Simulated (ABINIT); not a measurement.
# CaF2 (Fluorite): G0W0 in ABINIT against the wavefunction cutoff in GW, part 2 of 2

Wanted: the cheapest wavefunction cutoff in GW that holds the gap of CaF2 (Fluorite).

ABINIT 10.8.3; LDA and many-body steps on it, plane waves. Known limits of the many-body steps: not at the basis limit; coarse k mesh.

So far. Step 2 (Screening, 4×4×4 mesh, 28 bands, screening to 106.1 eV): Local fields lower ε∞ by 6 %. On a Γ-centred mesh this coarse the value itself is usually too large, while a short band sum pulls it down. Step 5 (18 Ha): The gap on the mesh goes from 6.95 eV to 10.79 eV, a correction of +3.84 eV.

## 6. Screening, 4×4×4 mesh, 28 bands, screening to 106.1 eV

This step: RPA screening on LDA, plane waves, norm-conserving pseudopotentials.

run.abi reads:

```
acell 3*1.0 Angstrom
rprim 
  0.000000000000 2.731000000000 2.731000000000
  2.731000000000 0.000000000000 2.731000000000
  2.731000000000 2.731000000000 -0.000000000000
ntypat 2
znucl 20 9
natom 3
typat 1 2 2
xred 
  0.000000000000 0.000000000000 0.000000000000
  0.250000000000 0.250000000000 0.250000000000
  0.750000000000 0.750000000000 0.750000000000
pp_dirpath "pseudos"
pseudos "Ca.upf, F.upf"
ecut 36
ngkpt 4 4 4
nshiftk 1
shiftk 0 0 0
kptopt 1
chksymbreak 0
istwfk *1
occopt 1
irdwfk 1
optdriver 3
nband 28
ecuteps 3.9
inclvkb 2
awtr 1
symchi 1
ecutwfn 27
indata_prefix "in"
outdata_prefix "out"
tmpdata_prefix "tmp"
```

Launch:

```bash
$ OMP_NUM_THREADS=1 mpirun -n 4 abinit run.abi > log
```

The log of the run:

```text
.Version 10.8.3 of ABINIT. v10.8.2 released Aug 2026.

 Symmetries : space group Fm -3 m (#225); Bravais cF (face-center cubic)
[... echo of the input left out ...]
== DATASET  1 ==================================================================
-   mpi_nproc: 4, omp_nthreads: 1 (-1 if OMP is not activated)

--- !DatasetInfo
iteration_state: {dtset: 1, }
dimensions: {natom: 3, nkpt: 8, mband: 28, nsppol: 1, nspinor: 1, nspden: 1, mpw: 1859, }
cutoff_energies: {ecut:  27.0, pawecutdg:  -1.0, }
[...]
--------------------------------------------------------------------------------
[... chi0 elements left out ...]
 For q-point:  0.000010 0.000020 0.000030
  dielectric constant =   2.1861
  dielectric constant without local fields =   2.3359

  Average fulfillment of the sum rule on Im[epsilon] for q-point    1 :     21.43  [%]
[... wings left out ...]
  q-point number  2        q = ( 0.250000, 0.000000, 0.000000) [r.l.u.]
--------------------------------------------------------------------------------
[... chi0 elements left out ...]
  Average fulfillment of the sum rule on Im[epsilon] for q-point    2 :     40.00  [%]

 [... 6 further q-points ...]
```

Run time: 4.5 s. Hardware: 4 MPI ranks of Arm Neoverse V1, shared host; peak memory 0.41 GiB; 18 s of CPU time.

Numbers from this step:

```yaml
eps_infinity_with_local_fields_on_this_mesh_along_the_program_s_q_direction: 2.186
the_same_without_local_fields: 2.336
plasma_frequency: 28.50 eV
plane_waves_in_the_screening_matrix: 113
```

## 7. 27 Ha

This step: G0W0 on LDA, plane waves, norm-conserving pseudopotentials.

Changes to run.abi since step 6:

```diff
@@ -24,8 +24,17 @@
 irdwfk 1
-optdriver 3
+optdriver 4
 nband 28
+gwcalctyp 0
+ecutsigx 27
+symsigma 1
+nkptgw 2
+kptgw 
+  0.5000000000 0.5000000000 0.0000000000
+  0.0000000000 0.0000000000 0.0000000000
+bdgw 
+  10 14
+  10 15
 ecuteps 3.9
-inclvkb 2
-awtr 1
-symchi 1
+irdscr 1
+ppmodel 1
 ecutwfn 27
```

The log of the run:

```text
.Version 10.8.3 of ABINIT. v10.8.2 released Aug 2026.

 Symmetries : space group Fm -3 m (#225); Bravais cF (face-center cubic)
[... echo of the input left out ...]
== DATASET  1 ==================================================================
-   mpi_nproc: 4, omp_nthreads: 1 (-1 if OMP is not activated)

--- !DatasetInfo
iteration_state: {dtset: 1, }
dimensions: {natom: 3, nkpt: 8, mband: 28, nsppol: 1, nspinor: 1, nspden: 1, mpw: 1859, }
cutoff_energies: {ecut:  27.0, pawecutdg:  -1.0, }
[...]
Band     E0 <VxcDFT>   SigX SigC(E0)      Z dSigC/dE  Sig(E)    E-E0       E
[...]
14   9.815 -14.792  -7.130  -2.815   0.878  -0.139 -10.537   4.254  14.069
       15   9.815 -14.792  -7.130  -2.815   0.878  -0.139 -10.537   4.254  14.069

== END DATASET(S) ==============================================================
================================================================================

 -outvars: echo values of variables after computation  --------
           etotal      0.0000000000E+00
            nband          28
             nkpt           8
          spgroup         225
 [... the other variables as echoed above ...]

 Calculation completed.
```

Wall time 3 s (4 MPI ranks); peak memory 0.13 GiB.

Numbers from this step:

| Quantity | Value |
| --- | --- |
| G0W0 gap on the points computed | 10.91 eV |
| starting gap on the mesh | 6.948 eV |
| k of the valence top | 0.5, 0.5, 0 |
| k of the conduction bottom | 0, 0, 0 |
| least direct G0W0 gap on the computed points | 11.21 eV |

Against the run before, the gap moves by +0.122 eV.

## 8. Screening, 4×4×4 mesh, 28 bands, screening to 106.1 eV

This step: RPA screening on LDA, plane waves, norm-conserving pseudopotentials.

Changes to run.abi since step 7:

```diff
@@ -24,18 +24,8 @@
 irdwfk 1
-optdriver 4
+optdriver 3
 nband 28
-gwcalctyp 0
-ecutsigx 27
-symsigma 1
-nkptgw 2
-kptgw 
-  0.5000000000 0.5000000000 0.0000000000
-  0.0000000000 0.0000000000 0.0000000000
-bdgw 
-  10 14
-  10 15
 ecuteps 3.9
-irdscr 1
-ppmodel 1
-ecutwfn 27
+inclvkb 2
+awtr 1
+symchi 1
 indata_prefix "in"
```

The log of the run:

```text
.Version 10.8.3 of ABINIT. v10.8.2 released Aug 2026.

 Symmetries : space group Fm -3 m (#225); Bravais cF (face-center cubic)
[... echo of the input left out ...]
== DATASET  1 ==================================================================
-   mpi_nproc: 4, omp_nthreads: 1 (-1 if OMP is not activated)

--- !DatasetInfo
iteration_state: {dtset: 1, }
dimensions: {natom: 3, nkpt: 8, mband: 28, nsppol: 1, nspinor: 1, nspden: 1, mpw: 2874, }
cutoff_energies: {ecut:  36.0, pawecutdg:  -1.0, }
[...]
--------------------------------------------------------------------------------
[... chi0 elements left out ...]
 For q-point:  0.000010 0.000020 0.000030
  dielectric constant =   2.1841
  dielectric constant without local fields =   2.3339

  Average fulfillment of the sum rule on Im[epsilon] for q-point    1 :     21.43  [%]
[... wings left out ...]
  q-point number  2        q = ( 0.250000, 0.000000, 0.000000) [r.l.u.]
--------------------------------------------------------------------------------
[... chi0 elements left out ...]
  Average fulfillment of the sum rule on Im[epsilon] for q-point    2 :     40.00  [%]

 [... 6 further q-points ...]
```

Elapsed: 4.6 s, on 4 MPI ranks; peak memory 0.46 GiB.

This step gave:

- ε∞ with local fields, on this mesh, along the program's q direction: 2.184
- the same without local fields: 2.334
- plasma frequency: 28.50 eV
- plane waves in the screening matrix: 113

## 9. 36 Ha

This step: G0W0 on LDA, plane waves, norm-conserving pseudopotentials.

Changes to run.abi since step 8:

```diff
@@ -24,8 +24,17 @@
 irdwfk 1
-optdriver 3
+optdriver 4
 nband 28
+gwcalctyp 0
+ecutsigx 36
+symsigma 1
+nkptgw 2
+kptgw 
+  0.5000000000 0.5000000000 0.0000000000
+  0.0000000000 0.0000000000 0.0000000000
+bdgw 
+  10 14
+  10 15
 ecuteps 3.9
-inclvkb 2
-awtr 1
-symchi 1
+irdscr 1
+ppmodel 1
 indata_prefix "in"
```

The log of the run:

```text
.Version 10.8.3 of ABINIT. v10.8.2 released Aug 2026.

 Symmetries : space group Fm -3 m (#225); Bravais cF (face-center cubic)
[... echo of the input left out ...]
== DATASET  1 ==================================================================
-   mpi_nproc: 4, omp_nthreads: 1 (-1 if OMP is not activated)

--- !DatasetInfo
iteration_state: {dtset: 1, }
dimensions: {natom: 3, nkpt: 8, mband: 28, nsppol: 1, nspinor: 1, nspden: 1, mpw: 2874, }
cutoff_energies: {ecut:  36.0, pawecutdg:  -1.0, }
[...]
Band     E0 <VxcDFT>   SigX SigC(E0)      Z dSigC/dE  Sig(E)    E-E0       E
[...]
14   9.815 -14.791  -7.132  -2.815   0.878  -0.139 -10.539   4.252  14.067
       15   9.815 -14.791  -7.132  -2.815   0.878  -0.139 -10.539   4.252  14.067

== END DATASET(S) ==============================================================
================================================================================

 -outvars: echo values of variables after computation  --------
           etotal      0.0000000000E+00
            nband          28
             nkpt           8
          spgroup         225
 [... the other variables as echoed above ...]

 Calculation completed.
```

It took 3.3 s on 4 MPI ranks; peak memory 0.55 GiB.

This step gave:

```yaml
g0w0_gap_on_the_points_computed: 10.94 eV
starting_gap_on_the_mesh: 6.948 eV
k_of_the_valence_top: 0.5, 0.5, 0
k_of_the_conduction_bottom: 0, 0, 0
least_direct_g0w0_gap_on_the_computed_points: 11.24 eV
```

Against the run before, the gap moves by +0.027 eV.

## 10. The runs together

Times are wall times on 4 MPI ranks of Arm Neoverse V1, shared host, good to a factor of about two. A run's time includes the screening step that it read.

```
    run   mesh  bands  screening cutoff (eV)  DFT gap (eV)  gap on the mesh (eV)  direct (eV)  ε∞ used   time
10.8 Ha  4×4×4     28                  106.1         6.948                10.538       10.791     2.32  5.8 s
  18 Ha  4×4×4     28                  106.1         6.948                10.789       11.097     2.21  7.1 s
  27 Ha  4×4×4     28                  106.1         6.948                10.911       11.209     2.19  7.5 s
  36 Ha  4×4×4     28                  106.1         6.948                10.938       11.238     2.18  7.9 s
```

## 11. Outcome

```
10.8 Ha      : 10.538 eV
18 Ha        : 10.789 eV
27 Ha        : 10.911 eV
36 Ha        : 10.938 eV
known limits : not at the basis limit; coarse k mesh
```

In words: The setting moved: wavefunction cutoff in GW. From 10.8 Ha to 36 Ha the gap moves by +0.40 eV. The last step still moves it by +0.027 eV. Bands and screening cutoff are coupled, so a series along one setting does not show full convergence. The exchange cutoff follows the wavefunction cutoff here. Bands and cutoff are finite, so the gap is not at the basis limit. The miss can reach some tenths of an eV and take either sign; the mesh is an error of its own. In the G0W0 runs levels were corrected at 2 k points alone, so a gap called «on the mesh» is the least over those, and an edge elsewhere would be missed. The 4×4×4 mesh is coarse for this cell, which bears on the long-range parts of exchange and screening.

[Paths, hosts, dates, memory and timing lines, banners, echoed tables and standing remarks are left out of the program output.]

[Logs are printed without paths, hosts, clocks, repeated set-up lines and the standing remarks that a program may print on its own settings, such as how far it seeks lower states.]

[Runs of the session that timed out or met a known fault of the program may be left out.]

[Hosts, paths, dates, database ids (printed as entryN), source tags and the programs' standing remarks are cut or masked in the printed files.]

[G0W0 gaps are taken among the corrected bands and points alone; a level outside them can change the order at an edge.]

[Where the unnamed code stands beside ABINIT at settings called matched, ABINIT's density can come from a denser mesh and the files from another edition; pairs whose starting gaps differed by over 0.03 eV were left out, so agreement reads better than it is.]
